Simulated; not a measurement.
# SrO under uniaxial strain along [110], part 2 of 3

How do the gap, the valleys and the masses of SrO change under stress along [110]? The cell was relaxed beforehand at this level; its volume lies 1.6 % over that of the starting entry.

DFT r2SCAN, scalar-relativistic, plane waves, PAW; PAW set soft_1.

So far, gap on the ground-state mesh (eV): step 2 (tight relaxation) 3.80; step 4 (band edges, strain +0 %) 3.80; step 6 (band edges, strain -0.5 %) 3.78; step 8 (band edges, strain +0.5 %) 3.79.

The database entry behind the starting cell differs from later determinations by our own check (about 0.5 % short), so it need not match the best structure at ambient conditions.

## Step 10: Band edges, strain -1 %

Input file input.yaml:

```yaml
crystal:
  lattice:
    - [-0.0167901762, 2.5710568713, 2.584900723]
    - [2.5710568713, -0.0167901762, 2.584900723]
    - [2.554266695, 2.554266695, 0.0]
  atoms:
    - { symbol: Sr, position: [0.5, 0.5, 0.5] }
    - { symbol: O, position: [0.0, 0.0, 0.0] }
kpoints:
  mp_grid: { grid: [6, 6, 6] }
hamiltonian:
  xc: r2scan
  pseudopotentials: { kind: paw, paw: { folder: soft_1 } }
scf:
  occupations: { method: gaussian, width: 0.01 }
  n_extra_bands: 8
output:
  eigenvalues: true
  eigenstates:
    kpoints:
      - [0.0, 0.5, 0.5]
      - [-2.1378e-05, 0.503273571, 0.503252193]
      - [0.003273571, 0.499978622, 0.503252193]
      - [0.003291198, 0.503291198, 0.5]
      - [0.002299648, 0.502299648, 0.504599296]
      - [-0.002329881, 0.502329881, 0.5]
      - [0.002312112, 0.504641993, 0.502299648]
      - [-0.002342345, 0.499987536, 0.502299648]
      [... 257 more points cut here ...]
basis:
  ecutwfc: 600.0
checkpoint:
  read: start.run
  write: ck
  compress: false
  write_wavefunctions: false
  write_every: 100000
```

Run with:

```
$ dft run input.yaml --threads 4 --pin off --max-ram 9216MiB --backend cpu --events-out ev --progress --plain --runs-dir out
```

Numbers of over 12 decimals in the logs are rounded to 6 here.

The log of the run:

```text
[...]
Crystal: 2 atoms, lattice volume = 34.173 Å³
Basis set: ecut = 600 eV, 1139 PW (Γ), exchange–correlation on 120×120×120 points (64 copies of the dense FFT grid, shifted against one another)
Bands: 16, of which v1, the nominal top of the filled ones, is band 8 counted from 1 (7 counted from 0)
Symmetry: 8 space group operations
[...]
k-points: 46 of 216
[...]
--- Band table (eV; the first three rows and the last of 46) ---
  k-point 0: bands = [... 4 lower, -6.8056, 7.5609, 7.5656, 7.5938, 12.1968, 14.3302, 14.3715, 14.4953, ... 4 higher]
  k-point 1: bands = [... 4 lower, -6.4630, 6.9036, 7.2441, 7.2617, 13.3396, 14.1844, 14.8713, 14.9665, ... 4 higher]
  k-point 2: bands = [... 4 lower, -6.0217, 5.9033, 6.6866, 6.7228, 14.3301, 15.4799, 16.1993, 16.3206, ... 4 higher]
  k-point 45: bands = [... 4 lower, -7.1517, 7.1446, 7.4870, 7.5187, 11.3833, 16.1039, 18.5576, 18.5670, ... 4 higher]
[key lines of the parts left out:]
SCF converged after 3 iterations
Free energy (F): -4127.073083 eV
Fermi energy:    9.478115 eV
```

It took 5.4 s on 4 threads of AMD EPYC 7R43, shared host; peak memory 0.56 GiB; 20 s of CPU time.

Principal masses from central differences at 0.008 and 0.03 1/Å; none where several bands meet, where no mass tensor could be fitted or where the gap at the point is too small for a parabola; none for the valence maximum, since another band lies close below it and the curvature changes within a few kT or between the two step lengths. Band extrema:

| band | point | k1 | k2 | k3 | valleys in the zone | degeneracy | E - E_VBM (eV) | direct gap there (eV) | m1 (m_e) | m2 (m_e) | m3 (m_e) | DOS mass of one valley (m_e) | conductivity mass (m_e) | non-parabolicity (1/eV) |
| --- | --- | --- | --- | --- | --- | --- | --- | --- | --- | --- | --- | --- | --- | --- |
| conduction | X | 0 | 0.5 | 0.5 | 2 | 1 | 3.769 | 3.859 | 0.398 | 0.401 | 1.19 | 0.574 | 0.513 | - |
| conduction | X | 0.5 | 0.5 | 0 | 1 | 1 | 3.789 | 3.865 | 0.396 | 0.409 | 1.2 | 0.58 | 0.517 | - |
| valence | Γ | 0 | 0 | 0 | 1 | 1 | 0 | 4.603 | - | - | - | - | - | - |
| valence | X | 0 | 0.5 | 0.5 | 2 | 1 | -0.0903 | 3.859 | 0.516 | 1.75 | 8.27 | 1.96 | 1.14 | - |
| valence | X | 0.5 | 0.5 | 0 | 1 | 1 | -0.0751 | 3.865 | 0.59 | 1.2 | 9.28 | 1.87 | 1.14 | - |

The gap is 3.769 eV, -30 meV against the first member of the series.

## Step 11: Cell, strain +1 %

The cell differs from the one that the last finished run ended in (c 3.612 → 3.685 Å, α 60.3 → 59.7°, β 60.3 → 59.7°, γ 60.3 → 59.7°; other edges change by under 0.2 %).

input.yaml, the sections that differ from step 10:

```yaml
crystal:
  lattice:
    - [0.0167901762, 2.5890778662, 2.5752340144]
    - [2.5890778662, 0.0167901762, 2.5752340144]
    - [2.6058680424, 2.6058680424, 0.0]
  atoms:
    - { symbol: Sr, position: [0.5, 0.5, 0.5] }
    - { symbol: O, position: [0.0, 0.0, 0.0] }
scf:
  occupations: { method: gaussian, width: 0.02 }
output:
  forces: true
  stress: true
  eigenvalues: true
# kpoints, hamiltonian, basis: as in step 10
# checkpoint: removed
```

The log of the run:

```text
[...]
Crystal: 2 atoms, lattice volume = 34.524 Å³
Basis set: ecut = 600 eV, 1151 PW (Γ), exchange–correlation on 120×120×120 points (64 copies of the dense FFT grid, shifted against one another)
Bands: 12, of which v1, the nominal top of the filled ones, is band 8 counted from 1 (7 counted from 0)
Symmetry: 8 space group operations
[...]
k-points: 46 of 216
[...]
--- Band table (eV; the first three rows and the last of 46) ---
  k-point 0: bands = [... 4 lower, -6.9662, 7.4435, 7.4717, 7.4748, 12.0103, 14.1712, 14.2896, 14.3319]
  k-point 1: bands = [... 4 lower, -6.6141, 6.7844, 7.1577, 7.1756, 13.1264, 14.0039, 14.7667, 14.8588]
  k-point 2: bands = [... 4 lower, -6.1603, 5.8030, 6.6238, 6.6600, 14.1586, 15.2556, 16.0247, 16.1379]
  k-point 45: bands = [... 4 lower, -7.3136, 7.0593, 7.3559, 7.3878, 11.2489, 15.9159, 18.3693, 18.3875]
[key lines of the parts left out:]
SCF converged after 7 iterations
Free energy (F): -4127.073128 eV
Fermi energy:    9.361832 eV
P = ⅓ Tr σ = -0.4675 GPa (-4.675 kbar)
```

Wall time 1.9 s (4 threads); peak memory 0.55 GiB; 6.1 s of CPU time.

With a free strain of -0.30 % and -0.19 %, built into this cell, the stress on the free axes is gone.

## Step 12: Band edges, strain +1 %

input.yaml, the sections that differ from step 11:

```yaml
scf:
  occupations: { method: gaussian, width: 0.01 }
  n_extra_bands: 8
output:
  eigenvalues: true
  eigenstates:
    kpoints:
      - [0.0, 0.5, 0.5]
      - [2.1378e-05, 0.503296516, 0.503317894]
      - [0.003296516, 0.500021378, 0.503317894]
      - [0.00327889, 0.50327889, 0.5]
      - [0.002346106, 0.502346106, 0.504692211]
      - [-0.002315873, 0.502315873, 0.5]
      - [0.002333642, 0.504649514, 0.502346106]
      - [-0.002303409, 0.500012464, 0.502346106]
      [... 257 more points cut here ...]
checkpoint:
  read: start.run
  write: ck
  compress: false
  write_wavefunctions: false
  write_every: 100000
# crystal, kpoints, hamiltonian, basis: as in step 11
```

The log of the run:

```text
[...]
Crystal: 2 atoms, lattice volume = 34.524 Å³
Basis set: ecut = 600 eV, 1151 PW (Γ), exchange–correlation on 120×120×120 points (64 copies of the dense FFT grid, shifted against one another)
Bands: 16, of which v1, the nominal top of the filled ones, is band 8 counted from 1 (7 counted from 0)
Symmetry: 8 space group operations
[...]
k-points: 46 of 216
[...]
--- Band table (eV; the first three rows and the last of 46) ---
  k-point 0: bands = [... 4 lower, -6.9662, 7.4435, 7.4717, 7.4747, 12.0103, 14.1712, 14.2896, 14.3319, ... 4 higher]
  k-point 1: bands = [... 4 lower, -6.6141, 6.7844, 7.1576, 7.1756, 13.1264, 14.0039, 14.7667, 14.8588, ... 4 higher]
  k-point 2: bands = [... 4 lower, -6.1603, 5.8029, 6.6237, 6.6599, 14.1586, 15.2556, 16.0247, 16.1379, ... 4 higher]
  k-point 45: bands = [... 4 lower, -7.3137, 7.0593, 7.3559, 7.3878, 11.2489, 15.9159, 18.3693, 18.3875, ... 4 higher]
[key lines of the parts left out:]
SCF converged after 3 iterations
Free energy (F): -4127.073128 eV
Fermi energy:    9.361810 eV
```

The job ended after 5.1 s (4 threads; peak memory 0.56 GiB; 19 s of CPU time).

Principal masses from central differences at 0.008 and 0.03 1/Å; none where several bands meet, where no mass tensor could be fitted or where the gap at the point is too small for a parabola; none for the valence maximum, since another band lies close below it and the curvature changes within a few kT or between the two step lengths. Band extrema:

| band | point | k1 | k2 | k3 | valleys in the zone | degeneracy | E - E_VBM (eV) | direct gap there (eV) | m1 (m_e) | m2 (m_e) | m3 (m_e) | DOS mass of one valley (m_e) | conductivity mass (m_e) | non-parabolicity (1/eV) |
| --- | --- | --- | --- | --- | --- | --- | --- | --- | --- | --- | --- | --- | --- | --- |
| conduction | X | 0 | 0.5 | 0.5 | 2 | 1 | 3.795 | 3.877 | 0.398 | 0.405 | 1.19 | 0.576 | 0.515 | - |
| conduction | X | 0.5 | 0.5 | 0 | 1 | 1 | 3.774 | 3.861 | 0.395 | 0.409 | 1.19 | 0.577 | 0.516 | - |
| valence | Γ | 0 | 0 | 0 | 1 | 1 | 0 | 4.535 | - | - | - | - | - | - |
| valence | X | 0 | 0.5 | 0.5 | 2 | 1 | -0.0818 | 3.877 | 0.522 | 1.75 | 9 | 2.02 | 1.15 | - |
| valence | X | 0.5 | 0.5 | 0 | 1 | 1 | -0.0869 | 3.861 | 0.609 | 1.24 | 8.71 | 1.88 | 1.17 | - |

The gap is 3.774 eV, -25 meV against the first member of the series.

## Step 13: Cell, strain -1.5 %

The cell differs from the one that the last finished run ended in (a 3.652 → 3.644 Å, b 3.652 → 3.644 Å, c 3.685 → 3.594 Å, α 59.7 → 60.5°, β 59.7 → 60.5°, γ 59.7 → 60.4°).

input.yaml, the sections that differ from step 12:

```yaml
crystal:
  lattice:
    - [-0.0254244955, 2.5667908537, 2.5869222111]
    - [2.5667908537, -0.0254244955, 2.5869222111]
    - [2.5413663582, 2.5413663582, 0.0]
  atoms:
    - { symbol: Sr, position: [0.5, 0.5, 0.5] }
    - { symbol: O, position: [0.0, 0.0, 0.0] }
scf:
  occupations: { method: gaussian, width: 0.02 }
output:
  forces: true
  stress: true
  eigenvalues: true
# kpoints, hamiltonian, basis: as in step 12
# checkpoint: removed
```

The log of the run:

```text
[...]
Crystal: 2 atoms, lattice volume = 34.084 Å³
Basis set: ecut = 600 eV, 1135 PW (Γ), exchange–correlation on 120×120×120 points (64 copies of the dense FFT grid, shifted against one another)
Bands: 12, of which v1, the nominal top of the filled ones, is band 8 counted from 1 (7 counted from 0)
Symmetry: 8 space group operations
[...]
k-points: 46 of 216
[...]
--- Band table (eV; the first three rows and the last of 46) ---
  k-point 0: bands = [... 4 lower, -6.7632, 7.5840, 7.5907, 7.6335, 12.2423, 14.3281, 14.3926, 14.5797]
  k-point 1: bands = [... 4 lower, -6.4251, 6.9348, 7.2626, 7.2895, 13.3911, 14.2305, 14.8731, 15.0194]
  k-point 2: bands = [... 4 lower, -5.9874, 5.9295, 6.6940, 6.7489, 14.3711, 15.5358, 16.2140, 16.4010]
  k-point 45: bands = [... 4 lower, -7.1058, 7.1679, 7.5134, 7.5612, 11.4166, 16.1525, 18.6065, 18.6137]
[key lines of the parts left out:]
SCF converged after 7 iterations
Free energy (F): -4127.071095 eV
Fermi energy:    9.509847 eV
P = ⅓ Tr σ = 0.7379 GPa (7.379 kbar)
```

Run time: 1.7 s. Hardware: 4 threads; peak memory 0.55 GiB; 5.3 s of CPU time.

With a free strain of +0.47 % and +0.27 %, built into this cell, the stress on the free axes is gone.

## Step 14: Band edges, strain -1.5 %

input.yaml, the sections that differ from step 13:

```yaml
scf:
  occupations: { method: gaussian, width: 0.01 }
  n_extra_bands: 8
output:
  eigenvalues: true
  eigenstates:
    kpoints:
      - [0.0, 0.5, 0.5]
      - [-3.2371e-05, 0.50326814, 0.503235768]
      - [0.00326814, 0.499967629, 0.503235768]
      - [0.003293772, 0.503293772, 0.5]
      - [0.002288034, 0.502288034, 0.504576067]
      - [-0.002333814, 0.502333814, 0.5]
      - [0.002306158, 0.504639972, 0.502288034]
      - [-0.002351938, 0.499981875, 0.502288034]
      [... 257 more points cut here ...]
checkpoint:
  read: start.run
  write: ck
  compress: false
  write_wavefunctions: false
  write_every: 100000
# crystal, kpoints, hamiltonian, basis: as in step 13
```

The log of the run:

```text
[...]
Crystal: 2 atoms, lattice volume = 34.084 Å³
Basis set: ecut = 600 eV, 1135 PW (Γ), exchange–correlation on 120×120×120 points (64 copies of the dense FFT grid, shifted against one another)
Bands: 16, of which v1, the nominal top of the filled ones, is band 8 counted from 1 (7 counted from 0)
Symmetry: 8 space group operations
[...]
k-points: 46 of 216
[...]
--- Band table (eV; the first three rows and the last of 46) ---
  k-point 0: bands = [... 4 lower, -6.7632, 7.5839, 7.5906, 7.6334, 12.2423, 14.3281, 14.3926, 14.5797, ... 4 higher]
  k-point 1: bands = [... 4 lower, -6.4251, 6.9347, 7.2625, 7.2894, 13.3911, 14.2305, 14.8731, 15.0194, ... 4 higher]
  k-point 2: bands = [... 4 lower, -5.9874, 5.9294, 6.6939, 6.7488, 14.3710, 15.5357, 16.2140, 16.4010, ... 4 higher]
  k-point 45: bands = [... 4 lower, -7.1059, 7.1679, 7.5133, 7.5611, 11.4166, 16.1525, 18.6065, 18.6137, ... 4 higher]
[key lines of the parts left out:]
SCF converged after 3 iterations
Free energy (F): -4127.071095 eV
Fermi energy:    9.509830 eV
```

Wall time 5.1 s (4 threads); peak memory 0.56 GiB; 19 s of CPU time.

Principal masses from central differences at 0.008 and 0.03 1/Å; none where several bands meet, where no mass tensor could be fitted or where the gap at the point is too small for a parabola. Band extrema:

| band | point | k1 | k2 | k3 | valleys in the zone | degeneracy | E - E_VBM (eV) | direct gap there (eV) | m1 (m_e) | m2 (m_e) | m3 (m_e) | DOS mass of one valley (m_e) | conductivity mass (m_e) | non-parabolicity (1/eV) |
| --- | --- | --- | --- | --- | --- | --- | --- | --- | --- | --- | --- | --- | --- | --- |
| conduction | X | 0 | 0.5 | 0.5 | 2 | 1 | 3.753 | 3.849 | 0.397 | 0.403 | 1.19 | 0.574 | 0.513 | - |
| conduction | X | 0.5 | 0.5 | 0 | 1 | 1 | 3.783 | 3.856 | 0.389 | 0.409 | 1.2 | 0.575 | 0.513 | - |
| valence | Γ | 0 | 0 | 0 | 1 | 1 | 0 | 4.609 | 0.487 | 1.04 | 4.52 | 1.32 | 0.926 | - |
| valence | X | 0 | 0.5 | 0.5 | 2 | 1 | -0.0956 | 3.849 | 0.512 | 1.76 | 8.01 | 1.93 | 1.13 | - |
| valence | X | 0.5 | 0.5 | 0 | 1 | 1 | -0.0723 | 3.856 | 0.592 | 1.19 | 9.14 | 1.86 | 1.14 | - |

The gap is 3.753 eV, -46 meV against the first member of the series.

## Step 15: Cell, strain +1.5 %

The cell differs from the one that the last finished run ended in (a 3.644 → 3.653 Å, b 3.644 → 3.653 Å, c 3.594 → 3.703 Å, α 60.5 → 59.5°, β 60.5 → 59.5°, γ 60.4 → 59.6°).

input.yaml, the sections that differ from step 14:

```yaml
crystal:
  lattice:
    - [0.0248930202, 2.593875359, 2.5724869953]
    - [2.593875359, 0.0248930202, 2.5724869953]
    - [2.6187683793, 2.6187683793, 0.0]
  atoms:
    - { symbol: Sr, position: [0.5, 0.5, 0.5] }
    - { symbol: O, position: [0.0, 0.0, 0.0] }
scf:
  occupations: { method: gaussian, width: 0.02 }
output:
  forces: true
  stress: true
  eigenvalues: true
# kpoints, hamiltonian, basis: as in step 14
# checkpoint: removed
```

The log of the run:

```text
[...]
Crystal: 2 atoms, lattice volume = 34.613 Å³
Basis set: ecut = 600 eV, 1179 PW (Γ), exchange–correlation on 120×120×120 points (64 copies of the dense FFT grid, shifted against one another)
Bands: 12, of which v1, the nominal top of the filled ones, is band 8 counted from 1 (7 counted from 0)
Symmetry: 8 space group operations
[...]
k-points: 46 of 216
[...]
--- Band table (eV; the first three rows and the last of 46) ---
  k-point 0: bands = [... 4 lower, -7.0054, 7.4071, 7.4488, 7.4539, 11.9612, 14.0929, 14.2691, 14.3296]
  k-point 1: bands = [... 4 lower, -6.6526, 6.7552, 7.1325, 7.1587, 13.0700, 13.9588, 14.7193, 14.8532]
  k-point 2: bands = [... 4 lower, -6.1962, 5.7782, 6.5994, 6.6530, 14.1127, 15.1979, 15.9567, 16.1208]
  k-point 45: bands = [... 4 lower, -7.3506, 7.0390, 7.3160, 7.3635, 11.2142, 15.8693, 18.3228, 18.3430]
[key lines of the parts left out:]
SCF converged after 7 iterations
Free energy (F): -4127.071246 eV
Fermi energy:    9.334061 eV
P = ⅓ Tr σ = -0.7011 GPa (-7.011 kbar)
```

Elapsed: 1.7 s, on 4 threads; peak memory 0.56 GiB; 5.7 s of CPU time.

With a free strain of -0.43 % and -0.29 %, built into this cell, the stress on the free axes is gone.

## Step 16: Band edges, strain +1.5 %

Input file input.yaml:

```yaml
crystal:
  lattice:
    - [0.0248930202, 2.593875359, 2.5724869953]
    - [2.593875359, 0.0248930202, 2.5724869953]
    - [2.6187683793, 2.6187683793, 1.0e-10]
  atoms:
    - { symbol: Sr, position: [0.5, 0.5, 0.5] }
    - { symbol: O, position: [0.0, 0.0, 0.0] }
kpoints:
  mp_grid: { grid: [6, 6, 6] }
hamiltonian:
  xc: r2scan
  pseudopotentials: { kind: paw, paw: { folder: soft_1 } }
scf:
  occupations: { method: gaussian, width: 0.01 }
  n_extra_bands: 8
output:
  eigenvalues: true
  eigenstates:
    kpoints:
      - [0.0, 0.5, 0.5]
      - [3.1695e-05, 0.503302625, 0.503334319]
      - [0.003302625, 0.500031695, 0.503334319]
      - [0.003275392, 0.503275392, 0.5]
      - [0.00235772, 0.50235772, 0.50471544]
      - [-0.002312897, 0.502312897, 0.5]
      - [0.002338464, 0.50465136, 0.50235772]
      - [-0.00229364, 0.500019256, 0.50235772]
      [... 257 more points cut here ...]
basis:
  ecutwfc: 600.0
checkpoint:
  read: start.run
  write: ck
  compress: false
  write_wavefunctions: false
  write_every: 100000
```

The log of the run:

```text
[...]
Crystal: 2 atoms, lattice volume = 34.613 Å³
Basis set: ecut = 600 eV, 1179 PW (Γ), exchange–correlation on 120×120×120 points (64 copies of the dense FFT grid, shifted against one another)
Bands: 16, of which v1, the nominal top of the filled ones, is band 8 counted from 1 (7 counted from 0)
Symmetry: 8 space group operations
[...]
k-points: 46 of 216
[...]
--- Band table (eV; the first three rows and the last of 46) ---
  k-point 0: bands = [... 4 lower, -7.0054, 7.4070, 7.4487, 7.4538, 11.9612, 14.0929, 14.2691, 14.3295, ... 4 higher]
  k-point 1: bands = [... 4 lower, -6.6527, 6.7552, 7.1325, 7.1586, 13.0700, 13.9588, 14.7193, 14.8532, ... 4 higher]
  k-point 2: bands = [... 4 lower, -6.1962, 5.7782, 6.5994, 6.6530, 14.1127, 15.1980, 15.9567, 16.1208, ... 4 higher]
  k-point 45: bands = [... 4 lower, -7.3506, 7.0390, 7.3160, 7.3634, 11.2142, 15.8693, 18.3228, 18.3430, ... 4 higher]
[key lines of the parts left out:]
SCF converged after 3 iterations
Free energy (F): -4127.071246 eV
Fermi energy:    9.334039 eV
```

It took 6.1 s on 4 threads; peak memory 0.56 GiB.

Principal masses from central differences at 0.008 and 0.03 1/Å; none where several bands meet, where no mass tensor could be fitted or where the gap at the point is too small for a parabola; none for the valence maximum, since another band lies close below it and the curvature changes within a few kT or between the two step lengths. Band extrema:

| band | point | k1 | k2 | k3 | valleys in the zone | degeneracy | E - E_VBM (eV) | direct gap there (eV) | m1 (m_e) | m2 (m_e) | m3 (m_e) | DOS mass of one valley (m_e) | conductivity mass (m_e) | non-parabolicity (1/eV) |
| --- | --- | --- | --- | --- | --- | --- | --- | --- | --- | --- | --- | --- | --- | --- |
| conduction | X | 0 | 0.5 | 0.5 | 2 | 1 | 3.793 | 3.875 | 0.402 | 0.407 | 1.2 | 0.581 | 0.52 | - |
| conduction | X | 0.5 | 0.5 | 0 | 1 | 1 | 3.76 | 3.851 | 0.393 | 0.411 | 1.18 | 0.576 | 0.515 | - |
| valence | Γ | 0 | 0 | 0 | 1 | 1 | 0 | 4.507 | - | - | - | - | - | - |
| valence | X | 0 | 0.5 | 0.5 | 2 | 1 | -0.0818 | 3.875 | 0.512 | 1.76 | 9.77 | 2.06 | 1.14 | - |
| valence | X | 0.5 | 0.5 | 0 | 1 | 1 | -0.0904 | 3.851 | 0.608 | 1.26 | 8.8 | 1.89 | 1.17 | - |

The gap is 3.760 eV, -38 meV against the first member of the series.

## Step 17: Cell, strain -2 %

The cell differs from the one that the last finished run ended in (a 3.653 → 3.643 Å, b 3.653 → 3.643 Å, c 3.703 → 3.576 Å, α 59.5 → 60.6°, β 59.5 → 60.6°, γ 59.6 → 60.5°).

input.yaml, the sections that differ from step 16:

```yaml
crystal:
  lattice:
    - [-0.0340230302, 2.5624890516, 2.5890786903]
    - [2.5624890516, -0.0340230302, 2.5890786903]
    - [2.5284660214, 2.5284660214, 0.0]
  atoms:
    - { symbol: Sr, position: [0.5, 0.5, 0.5] }
    - { symbol: O, position: [0.0, 0.0, 0.0] }
scf:
  occupations: { method: gaussian, width: 0.02 }
output:
  forces: true
  stress: true
  eigenvalues: true
# kpoints, hamiltonian, basis: as in step 16
# checkpoint: removed
```

The log of the run:

```text
[...]
Crystal: 2 atoms, lattice volume = 33.996 Å³
Basis set: ecut = 600 eV, 1139 PW (Γ), exchange–correlation on 120×120×120 points (64 copies of the dense FFT grid, shifted against one another)
Bands: 12, of which v1, the nominal top of the filled ones, is band 8 counted from 1 (7 counted from 0)
Symmetry: 8 space group operations
[...]
k-points: 46 of 216
[...]
--- Band table (eV; the first three rows and the last of 46) ---
  k-point 0: bands = [... 4 lower, -6.7208, 7.6070, 7.6165, 7.6738, 12.2871, 14.3263, 14.4128, 14.6651]
  k-point 1: bands = [... 4 lower, -6.3872, 6.9663, 7.2816, 7.3176, 13.4415, 14.2768, 14.8751, 15.0726]
  k-point 2: bands = [... 4 lower, -5.9533, 5.9559, 6.7017, 6.7752, 14.4110, 15.5913, 16.2289, 16.4829]
  k-point 45: bands = [... 4 lower, -7.0598, 7.1911, 7.5404, 7.6042, 11.4500, 16.2016, 18.6562, 18.6604]
[key lines of the parts left out:]
SCF converged after 7 iterations
Free energy (F): -4127.068294 eV
Fermi energy:    9.541926 eV
P = ⅓ Tr σ = 0.9893 GPa (9.893 kbar)
```

Run time: 1.9 s. Hardware: 4 threads; peak memory 0.53 GiB.

With a free strain of +0.64 % and +0.35 %, built into this cell, the stress on the free axes is gone.

[end of part 2 of 3]

[Launcher and loader lines and one remark on files are left out of these logs.]

[Logs are printed without paths, hosts, clocks, repeated set-up lines and the standing remarks that a program may print on its own settings, such as how far it seeks lower states.]

[Hosts, paths, dates, database ids (printed as entryN), source tags and the programs' standing remarks are cut or masked in the printed files.]
